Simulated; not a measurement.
## Band extrema and thermoelectric coefficients of BaTiO3

How do electrons and holes move in BaTiO3? Find the band edges, their curvature and the transport coefficients against doping.

Main program and level: unnamed code; DFT PBEsol, scalar-relativistic, plane waves, PAW; PAW set soft_1.

The database entry behind the starting cell differs from later determinations by our own check (c/a about 0.6 % short), so it need not match the best structure at ambient conditions.

**1. Set-up**

The structure is tetragonal, space group P4mm (No. 99). Conventional cell: a = 4.000 Å, b = 4.000 Å, c = 4.018 Å, α = 90.00°, β = 90.00°, γ = 90.00°. Nearest to Ba lie 12 O at 2.79 to 2.88 Å. Ti has 6 O at 1.89 to 2.13 Å nearest. O has 2 Ti at 1.89 to 2.13 Å and 4 Ba at 2.83 Å nearest. O has 2 Ti at 2.00 Å and 4 Ba at 2.79 to 2.88 Å nearest. Farther neighbours and most contacts between anions are not listed.

Coordinates:

```cif
data_structure
_symmetry_space_group_name_H-M 'P4mm'
_symmetry_Int_Tables_number 99
_cell_length_a 3.9998
_cell_length_b 3.9998
_cell_length_c 4.0180
_cell_angle_alpha 90.000
_cell_angle_beta 90.000
_cell_angle_gamma 90.000
_cell_volume 64.28
loop_
_atom_site_label
_atom_site_type_symbol
_atom_site_symmetry_multiplicity
_atom_site_Wyckoff_symbol
_atom_site_fract_x
_atom_site_fract_y
_atom_site_fract_z
_atom_site_occupancy
Ba1 Ba 1 a 0.00000 0.00000 0.00000 1
Ti1 Ti 1 b 0.50000 0.50000 0.49000 1
O1 O 1 b 0.50000 0.50000 0.01900 1
O2 O 2 c 0.50000 0.00000 0.51700 1
```

**2. A first look on a coarse mesh**

A coarse mesh with broad smearing shows cheaply whether there is a gap and how far the cell is from rest. The later settings follow from it.

Contents of input.yaml:

```yaml
crystal:
  lattice:
    - [3.9998, 0.0, 0.0]
    - [0.0, 3.9998, 0.0]
    - [0.0, 0.0, 4.018]
  atoms:
    - { symbol: Ba, position: [0.0, 0.0, 0.0] }
    - { symbol: Ti, position: [0.5, 0.5, 0.49] }
    - { symbol: O, position: [0.5, 0.5, 0.019] }
    - { symbol: O, position: [0.5, 0.0, 0.517] }
    - { symbol: O, position: [0.0, 0.5, 0.517] }
kpoints:
  mp_grid: { grid: [4, 4, 4] }
hamiltonian:
  xc: pbesol
  pseudopotentials: { kind: paw, paw: { folder: soft_1 }, xc_functional: pbe }
scf:
  occupations: { method: gaussian, width: 0.1 }
output:
  forces: true
  stress: true
  eigenvalues: true
basis:
  ecutwfc: 600.0
```

Command:

```
> dft run input.yaml --threads 4 --pin off --max-ram 16384MiB --backend cpu --events-out ev --progress --plain --runs-dir out
```

Numbers of over 12 decimals in the logs are rounded to 6 here.

The program printed:

```text
Engine: dft, aarch64-unknown-linux-gnu
Pseudopotentials: kind: paw
Pseudopotential: Ba, paw, valence charge 10, recommended cutoff 420 eV (normal), soft_1/Ba.paw
Pseudopotential: Ti, paw, valence charge 12, recommended cutoff 420 eV (normal), soft_1/Ti.paw
Pseudopotential: O, paw, valence charge 6, recommended cutoff 420 eV (normal), soft_1/O.paw
Functional definition: PBEsol
  exchange = pbesol_x
  correlation = pbesol_c
Crystal: 5 atoms, lattice volume = 64.282 Å³
Basis set: ecut = 600 eV, 2105 PW (Γ), exchange–correlation on 64×64×72 points (8 copies of the dense FFT grid, shifted against one another)
Bands: 25, of which v1, the nominal top of the filled ones, is band 20 counted from 1 (19 counted from 0)
Symmetry: 8 space group operations
Space group: P4mm (ITA 99), of the structure as read, at distance tolerance 4.0e-5 Å
k-points: 18 of 64 (time reversal used)
Non-local potential: Ba, projectors of the file, l = 0: 3, l = 1: 2, l = 2: 2, l = 3: 2
Non-local potential: Ti, projectors of the file, l = 0: 3, l = 1: 2, l = 2: 3, l = 3: 1
Non-local potential: O, projectors of the file, l = 0: 2, l = 1: 2, l = 2: 1
PAW form: soft (Blöchl's): semilocal exchange-correlation on the pseudo side does not see the compensation charge
PAW frozen core: Ba, regenerated for the run's functional, and the local potential with it (the file was generated under x = pbe(κ = 0.804, μ = 0.219515), c = pbe(β = 0.066725))
PAW frozen core: Ti, regenerated for the run's functional, and the local potential with it (the file was generated under x = pbe(κ = 0.804, μ = 0.219515), c = pbe(β = 0.066725))
PAW frozen core: O, regenerated for the run's functional, and the local potential with it (the file was generated under x = pbe(κ = 0.804, μ = 0.219515), c = pbe(β = 0.066725))
PAW one-centre angular grid: Ba, 194 points (default); XC on 64 Gauss nodes
PAW one-centre angular grid: Ti, 590 points (default); XC on 64 Gauss nodes
PAW one-centre angular grid: O, 110 points (default); XC on 64 Gauss nodes
Initial density: superposition of atomic densities (chi_scale 0.1, normalization cell, long waves kept (reshape's long-wave potential 0.00 eV rms))
Initial wavefunctions: pseudopotential atomic-orbital guess
Functional: x = pbesol(κ = 0.804, μ = 0.123457), c = pbesol(β = 0.046)
SCF iter   1: F=—  HF=-10028.098994 eV  |F-HF|=—  |Δ(HF+E_count)|=         —  Δρ=5.72e-2  dr2=2.17e0  ethr=3.10e-3  ⟨swp⟩=6.9  Hψ=2149  notcnv=0
preconditioner: auto → Resta (q_TF=auto, 2.521 Å⁻¹)  ε∞=5.9  [insulator: Δε(μ)=2.139 eV  Ē_g=11.504 eV  σ=0.100 eV  W_gap=1.00  n_scr=18 (ndim 8)  ℏωp=25.4 eV  f_vac=0.000  D(μ)=0.00/eV (n_scr^D=0)  ε∞_Penn≈5.9]
SCF iter   2: F=—  HF=-10027.727086 eV  |F-HF|=—  |Δ(HF+E_count)|=   3.72e-1  Δρ=2.60e-2  dr2=6.64e-1  ethr=3.10e-3  ⟨swp⟩=2.2  Hψ=807  notcnv=0  defer=18
SCF iter   3: F=—  HF=-10027.633038 eV  |F-HF|=—  |Δ(HF+E_count)|=   9.40e-2  Δρ=8.20e-3  dr2=7.01e-2  ethr=1.66e-3  ⟨swp⟩=2.3  Hψ=745  notcnv=0  defer=18
SCF iter   4: F=—  HF=-10027.619412 eV  |F-HF|=—  |Δ(HF+E_count)|=   1.36e-2  Δρ=1.84e-3  dr2=1.62e-3  ethr=1.75e-4  ⟨swp⟩=2.2  Hψ=782  notcnv=0  defer=18
SCF iter   5: F=—  HF=-10027.619910 eV  |F-HF|=—  |Δ(HF+E_count)|=   4.97e-4  Δρ=3.69e-4  dr2=7.91e-5  ethr=4.06e-6  ⟨swp⟩=2.9  Hψ=937  notcnv=0  defer=18
SCF iter   6: F=—  HF=-10027.619968 eV  |F-HF|=—  |Δ(HF+E_count)|=   5.85e-5  Δρ=6.58e-5  dr2=2.45e-6  ethr=1.98e-7  ⟨swp⟩=2.1  Hψ=645  notcnv=0  defer=18
SCF iter   7: F=-10027.619969 eV  HF=-10027.619969 eV  |F-HF|=2.20e-8  |Δ(HF+E_count)|=   7.70e-7  Δρ=1.40e-5  dr2=9.53e-8  ethr=2.50e-10  ⟨swp⟩=8.9  Hψ=2431  notcnv=0
SCF 1 converged in 7 iterations: F = -10027.619969 eV  dr2 = 9.53e-8
  greatest PAW one-centre occupation: 0.998 electrons in one spin orbital (limit 2), on the Ti atom at site 1 (counted from 0), in its partial waves of l = 0
SCF converged after 7 iterations
Free energy (F): -10027.619969 eV
Harris-Foulkes:  -10027.619969 eV  (|F-HF|=2.20e-8)
Internal energy: -10027.619969 eV  (E = F + TS)
E sigma→0 (E₀):  -10027.619969 eV
Fermi energy:    11.017179 eV
--- Per-component energies (eV) ---
  E_band       = -146.550512
  E_kinetic    = 943.039648
  E_local      = -2177.228696  (includes V_loc(G=0)·N_el)
  E_nonlocal   = 310.782328
  E_hartree    = 833.530540
  E_xc         = -526.874420
  E_vxc        = -549.336920  (∫ρ·V_xc dr)
  E_paw        = -6594.888671  (= ΣΔE_a)
  E_vpaw       = -340.870147  (= ΣTr[D̂ρ^β])
  E_aug_tail   = 0.000555  (compensation charges beyond the density's cutoff)
  E_ewald      = -2816.377938
  E_core_change = 0.396686  (= ΣΔE_core)
  E_smearing   = -0.000000  (= −TS)
  E_closure    = -0.000000  (closes the sum)
  Σ components = -10027.619969   (vs F -10027.619969, Δ=0.00e0)
--- Forces (eV/Å), atoms counted from 1 ---
  atom   1  Ba     0.00000000     0.00000000     0.01830337
  atom   2  Ti    -0.00000000     0.00000000    -0.25696991
  atom   3  O      0.00000000     0.00000000     0.38447478
  atom   4  O     -0.00000000    -0.00000000    -0.07288695
  atom   5  O     -0.00000000    -0.00000000    -0.07288695
  max |Σ_I F_I| component: 3.43e-5 eV/Å
--- Stress (GPa, compression-positive) ---
       -4.128130       0.000000       0.000000
        0.000000      -4.128130       0.000000
        0.000000       0.000000      -3.172833
  P = ⅓ Tr σ = -3.8097 GPa (-38.097 kbar)
--- Band table (eV; the first three rows and the last of 18) ---
  k-point 0: bands = [... 16 lower, 8.9538, 9.8670, 9.8765, 9.8765, 11.9106, 12.1275, 12.1275, 14.1801, ... 1 higher]
  k-point 1: bands = [... 16 lower, 8.5384, 8.8669, 9.6486, 9.6486, 11.9753, 12.9783, 12.9783, 14.1790, ... 1 higher]
  k-point 2: bands = [... 16 lower, 8.1877, 8.1890, 9.4560, 9.4560, 12.0427, 13.7142, 13.7142, 14.1800, ... 1 higher]
  k-point 17: bands = [... 16 lower, 7.7554, 10.0420, 10.0420, 10.1237, 14.3373, 14.3374, 14.3374, 16.6872, ... 1 higher]
```

The job ended after 1.3 s (4 threads of Arm Neoverse V2, shared host; peak memory 0.36 GiB).

A gap read on the k-mesh alone can miss the band edges.

This step gave:

```
free energy                         : -10027.6200 eV
pressure                            : -3.810 GPa
energy per atom                     : -2005.5240 eV
volume per atom                     : 12.86 Å³/atom
VBM k                               : -0.5, -0.5, -0.5
CBM k                               : 0, 0, 0
gap on the ground-state mesh        : 1.787 eV
direct gap on the ground-state mesh : 2.034 eV
```

Force by atom:

| atom | x (eV/Å) | y (eV/Å) | z (eV/Å) | size |
| --- | --- | --- | --- | --- |
| Ba1 | 0.000 | 0.000 | 0.018 | 0.018 |
| Ti2 | 0.000 | 0.000 | -0.257 | 0.257 |
| O3 | 0.000 | 0.000 | 0.384 | 0.384 |
| O4 | 0.000 | 0.000 | -0.073 | 0.073 |
| O5 | 0.000 | 0.000 | -0.073 | 0.073 |

The cell starts stretched (-3.8 GPa), and the mesh shows a gap of 1.79 eV.

**3. Relaxation**

Gaps and masses hang on the geometry, which is therefore relaxed at this level first.

input.yaml, the sections that differ from step 2:

```yaml
kpoints:
  mp_grid: { grid: [6, 6, 6] }
scf:
  occupations: { method: gaussian, width: 0.02 }
relax:
  adjacent_minimum: "off"
  f_tol: 0.005
  max_steps: 80
  cell: { stress_tol: 0.05 }
# crystal, hamiltonian, output, basis: as in step 2
```

The program printed:

```text
[...]
Crystal: 5 atoms, lattice volume = 64.282 Å³
Basis set: ecut = 600 eV, 2105 PW (Γ), exchange–correlation on 64×64×72 points (8 copies of the dense FFT grid, shifted against one another)
Bands: 25, of which v1, the nominal top of the filled ones, is band 20 counted from 1 (19 counted from 0)
Symmetry: 8 space group operations
[...]
k-points: 40 of 216 (time reversal used)
[...]
SCF iter   1: F=—  HF=-10028.107175 eV  |F-HF|=—  |Δ(HF+E_count)|=         —  Δρ=5.73e-2  dr2=2.17e0  ethr=3.10e-3  ⟨swp⟩=7.9  Hψ=5051  notcnv=0
[...]
SCF iter   7: F=-10027.629760 eV  HF=-10027.629760 eV  |F-HF|=5.07e-9  |Δ(HF+E_count)|=   6.57e-7  Δρ=1.29e-5  dr2=8.00e-8  ethr=2.50e-10  ⟨swp⟩=9.5  Hψ=5328  notcnv=0
SCF 1 converged in 7 iterations: F = -10027.629760 eV  dr2 = 8.00e-8
[...]
relax step   1: F+E_penalty+E_count = -10027.62976048 eV  Δ(F+E_penalty+E_count) = +0.000e0 eV  max|allowed force component| = 3.539e-1 eV/Å  Δτ_max = 0.0000 Å  P = -3.829 GPa  Ω = 64.282 Å³  (7 SCF iters, dr2 threshold 1.00e-7 eV, accepted)
Crystal: 5 atoms, lattice volume = 62.831 Å³
Basis set: ecut = 600 eV, 2103 PW (Γ), exchange–correlation on 64×64×72 points (8 copies of the dense FFT grid, shifted against one another)
[...]
iter 1 solved again at ethr=9.61e-6 eV; its pass at ethr=3.10e-3 eV (dr2=3.84e-3 eV) is discarded
[...]
SCF iter   6: F=-10027.649642 eV  HF=-10027.649642 eV  |F-HF|=7.28e-12  |Δ(HF+E_count)|=   1.39e-8  Δρ=1.36e-6  dr2=1.42e-9  ethr=7.03e-11  ⟨swp⟩=2.0  Hψ=3068  notcnv=0
SCF 2 converged in 6 iterations: F = -10027.649642 eV  dr2 = 1.42e-9
relax step   2: F+E_penalty+E_count = -10027.64964246 eV  Δ(F+E_penalty+E_count) = -1.988e-2 eV  max|allowed force component| = 1.230e-1 eV/Å  Δτ_max = 0.0100 Å  P = +0.112 GPa  Ω = 62.831 Å³  energy of the carried Pulay correction = +1.101e-4 eV  (6 SCF iters, dr2 threshold 5.00e-7 eV, accepted)
Crystal: 5 atoms, lattice volume = 62.888 Å³
[...]
SCF iter   6: F=-10027.650071 eV  HF=-10027.650071 eV  |F-HF|=4.93e-10  |Δ(HF+E_count)|=   2.72e-9  Δρ=1.44e-6  dr2=1.03e-9  ethr=1.71e-11  ⟨swp⟩=1.1  Hψ=2802  notcnv=0
SCF 3 converged in 6 iterations: F = -10027.650071 eV  dr2 = 1.03e-9
relax step   3: F+E_penalty+E_count = -10027.65007115 eV  Δ(F+E_penalty+E_count) = -4.287e-4 eV  max|allowed force component| = 1.495e-1 eV/Å  Δτ_max = 0.0080 Å  P = +0.044 GPa  Ω = 62.888 Å³  energy of the carried Pulay correction = +1.057e-4 eV  (6 SCF iters, dr2 threshold 5.00e-7 eV, accepted)
[...]
relax step   4: F+E_penalty+E_count = -10027.65067305 eV  Δ(F+E_penalty+E_count) = -6.019e-4 eV  max|allowed force component| = 1.378e-1 eV/Å  Δτ_max = 0.0030 Å  P = -0.000 GPa  Ω = 62.921 Å³  energy of the carried Pulay correction = +1.032e-4 eV  (6 SCF iters, dr2 threshold 5.00e-7 eV, accepted)
[...]
relax step   5: F+E_penalty+E_count = -10027.65215056 eV  Δ(F+E_penalty+E_count) = -1.478e-3 eV  max|allowed force component| = 1.004e-1 eV/Å  Δτ_max = 0.0110 Å  P = -0.109 GPa  Ω = 63.068 Å³  energy of the carried Pulay correction = +9.196e-5 eV  (6 SCF iters, dr2 threshold 5.00e-7 eV, accepted)
[...]
relax step   6: F+E_penalty+E_count = -10027.65423259 eV  Δ(F+E_penalty+E_count) = -2.082e-3 eV  max|allowed force component| = 1.233e-2 eV/Å  Δτ_max = 0.0186 Å  P = +0.019 GPa  Ω = 63.259 Å³  energy of the carried Pulay correction = +7.733e-5 eV  (6 SCF iters, dr2 threshold 5.00e-7 eV, accepted)
[...]
relax step   7: F+E_penalty+E_count = -10027.65427084 eV  Δ(F+E_penalty+E_count) = -3.826e-5 eV  max|allowed force component| = 2.249e-3 eV/Å  Δτ_max = 0.0013 Å  P = -0.024 GPa  Ω = 63.291 Å³  energy of the carried Pulay correction = +7.490e-5 eV  (6 SCF iters, dr2 threshold 5.09e-8 eV, accepted)
[...]
SCF iter   8: F=-10027.654204 eV  HF=-10027.654204 eV  |F-HF|=3.64e-12  |Δ(HF+E_count)|=    0.00e0  Δρ=7.01e-9  dr2=1.14e-14  ethr=1.00e-12  ⟨swp⟩=1.1  Hψ=2164  notcnv=0
SCF 8 converged in 8 iterations: F = -10027.654204 eV  dr2 = 1.14e-14
relax step   8: F+E_penalty+E_count = -10027.65420354 eV  Δ(F+E_penalty+E_count) = +6.730e-5 eV  max|allowed force component| = 2.228e-3 eV/Å  Δτ_max = 0.0000 Å  P = -0.025 GPa  Ω = 63.291 Å³  stress off target by 3.11e-2 GPa  SCF on the basis re-selected at this cell (its energy is not comparable with the rows above)  (8 SCF iters)
basis re-selected at this cell: Δ(F+E_penalty+E_count) = +6.730e-5 eV, ΔP = -0.001 GPa vs the last step (what re-selecting the basis moved, of the pressure what is left beyond the Pulay correction that the steps carried, after the strain that the cell walked since its last selection, with what the two solves' SCF thresholds leave and, on support functions, any second-order correction that the steps lacked; it is no m [...]
SCF converged after 8 iterations
Free energy (F): -10027.654204 eV
[...]
Internal energy: -10027.654204 eV  (E = F + TS)
E sigma→0 (E₀):  -10027.654204 eV
Fermi energy:    11.339467 eV
[...]
--- Forces (eV/Å), atoms counted from 1 ---
  atom   1  Ba     0.00000000     0.00000000     0.00004104
  atom   2  Ti     0.00000000     0.00000000    -0.00222838
  atom   3  O     -0.00000000     0.00000000    -0.00129053
  atom   4  O     -0.00000000    -0.00000000     0.00173901
  atom   5  O      0.00000000     0.00000000     0.00173901
  max |Σ_I F_I| component: 1.56e-7 eV/Å
--- Stress (GPa, compression-positive) ---
       -0.021530      -0.000000       0.000000
       -0.000000      -0.021530       0.000000
        0.000000       0.000000      -0.031131
  P = ⅓ Tr σ = -0.0247 GPa (-0.247 kbar)
--- Band table (eV; the first three rows and the last of 40) ---
  k-point 0: bands = [... 16 lower, 9.1227, 9.9585, 10.0469, 10.0469, 12.2660, 12.6442, 12.6442, 14.6955, ... 1 higher]
  k-point 1: bands = [... 16 lower, 8.9102, 9.4541, 9.9664, 9.9664, 12.2972, 13.0329, 13.0329, 14.6920, ... 1 higher]
  k-point 2: bands = [... 16 lower, 8.5408, 8.7085, 9.8047, 9.8047, 12.3614, 13.7430, 13.7430, 14.6914, ... 1 higher]
  k-point 39: bands = [... 16 lower, 7.9741, 10.1903, 10.1903, 10.4129, 14.7291, 14.7291, 14.7791, 16.9207, ... 1 higher]
--- Relaxed structure (7 steps of the walk, 7 accepted, 1 SCFs on fresh bases) ---
  F+E_penalty+E_count = -10027.65420354 eV   max|allowed force component| = 2.228e-3 eV/Å   (the final SCF, on the basis selected at the relaxed cell)
  cell:  # Å, volume = 63.2911 Å³
    - [3.955590, 0, 1.5438298513637367e-18]
    - [0, 3.955590, 0]
    - [1.5508546284262904e-18, 0, 4.045015]
  atoms:
    - { symbol: Ba, position: [-3.828443439548525e-19, 0, -0.00196156] }
    - { symbol: Ti, position: [0.5, 0.5, 0.482808] }
    - { symbol: O, position: [0.5, 0.5, 0.027888] }
    - { symbol: O, position: [0.5, 0, 0.517133] }
    - { symbol: O, position: [0, 0.5, 0.517133] }
```

It took 21 s on 4 threads; peak memory 0.46 GiB.

Relaxation path:

| step | energy less that of the first step (eV) | largest force component (eV/Å) | pressure (GPa) | volume (Å³) |
| --- | --- | --- | --- | --- |
| 1 | 0.0000 | 0.3539 | -3.83 | 64.28 |
| 2 | -0.0199 | 0.1230 | 0.11 | 62.83 |
| 3 | -0.0203 | 0.1495 | 0.04 | 62.89 |
| 4 | -0.0209 | 0.1378 | 0.00 | 62.92 |
| 5 | -0.0224 | 0.1004 | -0.11 | 63.07 |
| 6 | -0.0245 | 0.0123 | 0.02 | 63.26 |
| 7 | -0.0245 | 0.0022 | -0.02 | 63.29 |
| 8* | -0.0244 | 0.0022 | -0.02 | 63.29 |

Relaxation steps marked * repeat the geometry before them on a plane-wave basis chosen anew for their cell, so energy and pressure can jump there.

Forces are held to the 8 operations that the run works with; a distortion that breaks them can't arise in this run.

| conventional cell, symmetrised | before | after | change |
| --- | --- | --- | --- |
| a (Å) | 4.000 | 3.956 | -1.1 % |
| b (Å) | 4.000 | 3.956 | -1.1 % |
| c (Å) | 4.018 | 4.045 | +0.7 % |
| volume (Å³/atom) | 12.86 | 12.66 | -1.5 % |

The atoms that moved most (Å, as changes of fractional coordinates times the final cell):

| atom | dx | dy | dz | length |
| --- | --- | --- | --- | --- |
| O3 | 0.000 | 0.000 | 0.036 | 0.036 |
| Ti2 | 0.000 | 0.000 | -0.029 | 0.029 |
| Ba1 | 0.000 | 0.000 | -0.008 | 0.008 |

The relaxed structure:

```cif
data_structure
_symmetry_space_group_name_H-M 'P 1'
_symmetry_Int_Tables_number 1
_cell_length_a 3.9556
_cell_length_b 3.9556
_cell_length_c 4.0450
_cell_angle_alpha 90.000
_cell_angle_beta 90.000
_cell_angle_gamma 90.000
_cell_volume 63.29
loop_
_atom_site_label
_atom_site_type_symbol
_atom_site_fract_x
_atom_site_fract_y
_atom_site_fract_z
_atom_site_occupancy
Ba1 Ba 0.00000 0.00000 0.99804 1
Ti2 Ti 0.50000 0.50000 0.48281 1
O3 O 0.50000 0.50000 0.02789 1
O4 O 0.50000 0.00000 0.51713 1
O5 O 0.00000 0.50000 0.51713 1
```

This step gave:

```yaml
free_energy: -10027.6542 eV
pressure: -0.02473 GPa
energy_per_atom: -2005.5308 eV
volume_per_atom: 12.66 Å³/atom
gap_on_the_ground_state_mesh: 1.853 eV
direct_gap_on_the_ground_state_mesh: 2.219 eV
```

The relaxation ends with a largest force component of 0.0022 eV/Å and a pressure of -0.02 GPa.

**4. Tight relaxation**

The runs that follow take small differences, which need a base closer to rest than an ordinary relaxation gives.

input.yaml, the sections that differ from step 3:

```yaml
crystal:
  lattice:
    - [3.9555904, 0.0, 0.0]
    - [0.0, 3.9555904, 0.0]
    - [0.0, 0.0, 4.0450153883]
  atoms:
    - { symbol: Ba, position: [0.0, 0.0, -0.0019615632] }
    - { symbol: Ti, position: [0.5, 0.5, 0.482808498] }
    - { symbol: O, position: [0.5, 0.5, 0.0278878893] }
    - { symbol: O, position: [0.5, 0.0, 0.5171325879] }
    - { symbol: O, position: [0.0, 0.5, 0.5171325879] }
scf:
  occupations: { method: fixed }
relax:
  adjacent_minimum: "off"
  f_tol: 0.001
  max_steps: 60
  cell: { stress_tol: 0.01 }
# kpoints, hamiltonian, output, basis: as in step 3
```

The program printed:

```text
[...]
Crystal: 5 atoms, lattice volume = 63.291 Å³
Basis set: ecut = 600 eV, 2113 PW (Γ), exchange–correlation on 64×64×72 points (8 copies of the dense FFT grid, shifted against one another)
Bands: 25, of which v1, the nominal top of the filled ones, is band 20 counted from 1 (19 counted from 0)
Symmetry: 8 space group operations
[...]
k-points: 40 of 216 (time reversal used)
[...]
--- Relaxed structure (4 steps of the walk, 4 accepted, 1 SCFs on fresh bases) ---
[...]
cell:  # Å, volume = 63.2808 Å³
    - [3.955450, 0, 0]
    - [0.0, 3.955450, 0.0]
    - [0, 0.0, 4.044641]
  atoms:
    - { symbol: Ba, position: [0, 0, -0.00197101] }
    - { symbol: Ti, position: [0.5, 0.5, 0.482787] }
    - { symbol: O, position: [0.5, 0.5, 0.027837] }
    - { symbol: O, position: [0.5, 0, 0.517174] }
    - { symbol: O, position: [0, 0.5, 0.517174] }
[key lines of the parts left out:]
SCF converged after 6 iterations
Free energy (F): -10027.654205 eV
Fermi energy:    10.415040 eV
P = ⅓ Tr σ = 0.0000 GPa (0.000 kbar)
```

Wall time 13 s (4 threads); peak memory 0.45 GiB.

Little changed from the start: no atom moved by 0.005 Å and no cell edge by 0.1 %.

This step gave:

```yaml
pressure: 3.75e-5 GPa
```

[end of part 1 of 3]

[Launcher and loader lines and one remark on files are left out of these logs.]

[Logs are printed without paths, hosts, clocks, repeated set-up lines and the standing remarks that a program may print on its own settings, such as how far it seeks lower states.]

[Hosts, paths, dates, database ids (printed as entryN), source tags and the programs' standing remarks are cut or masked in the printed files.]
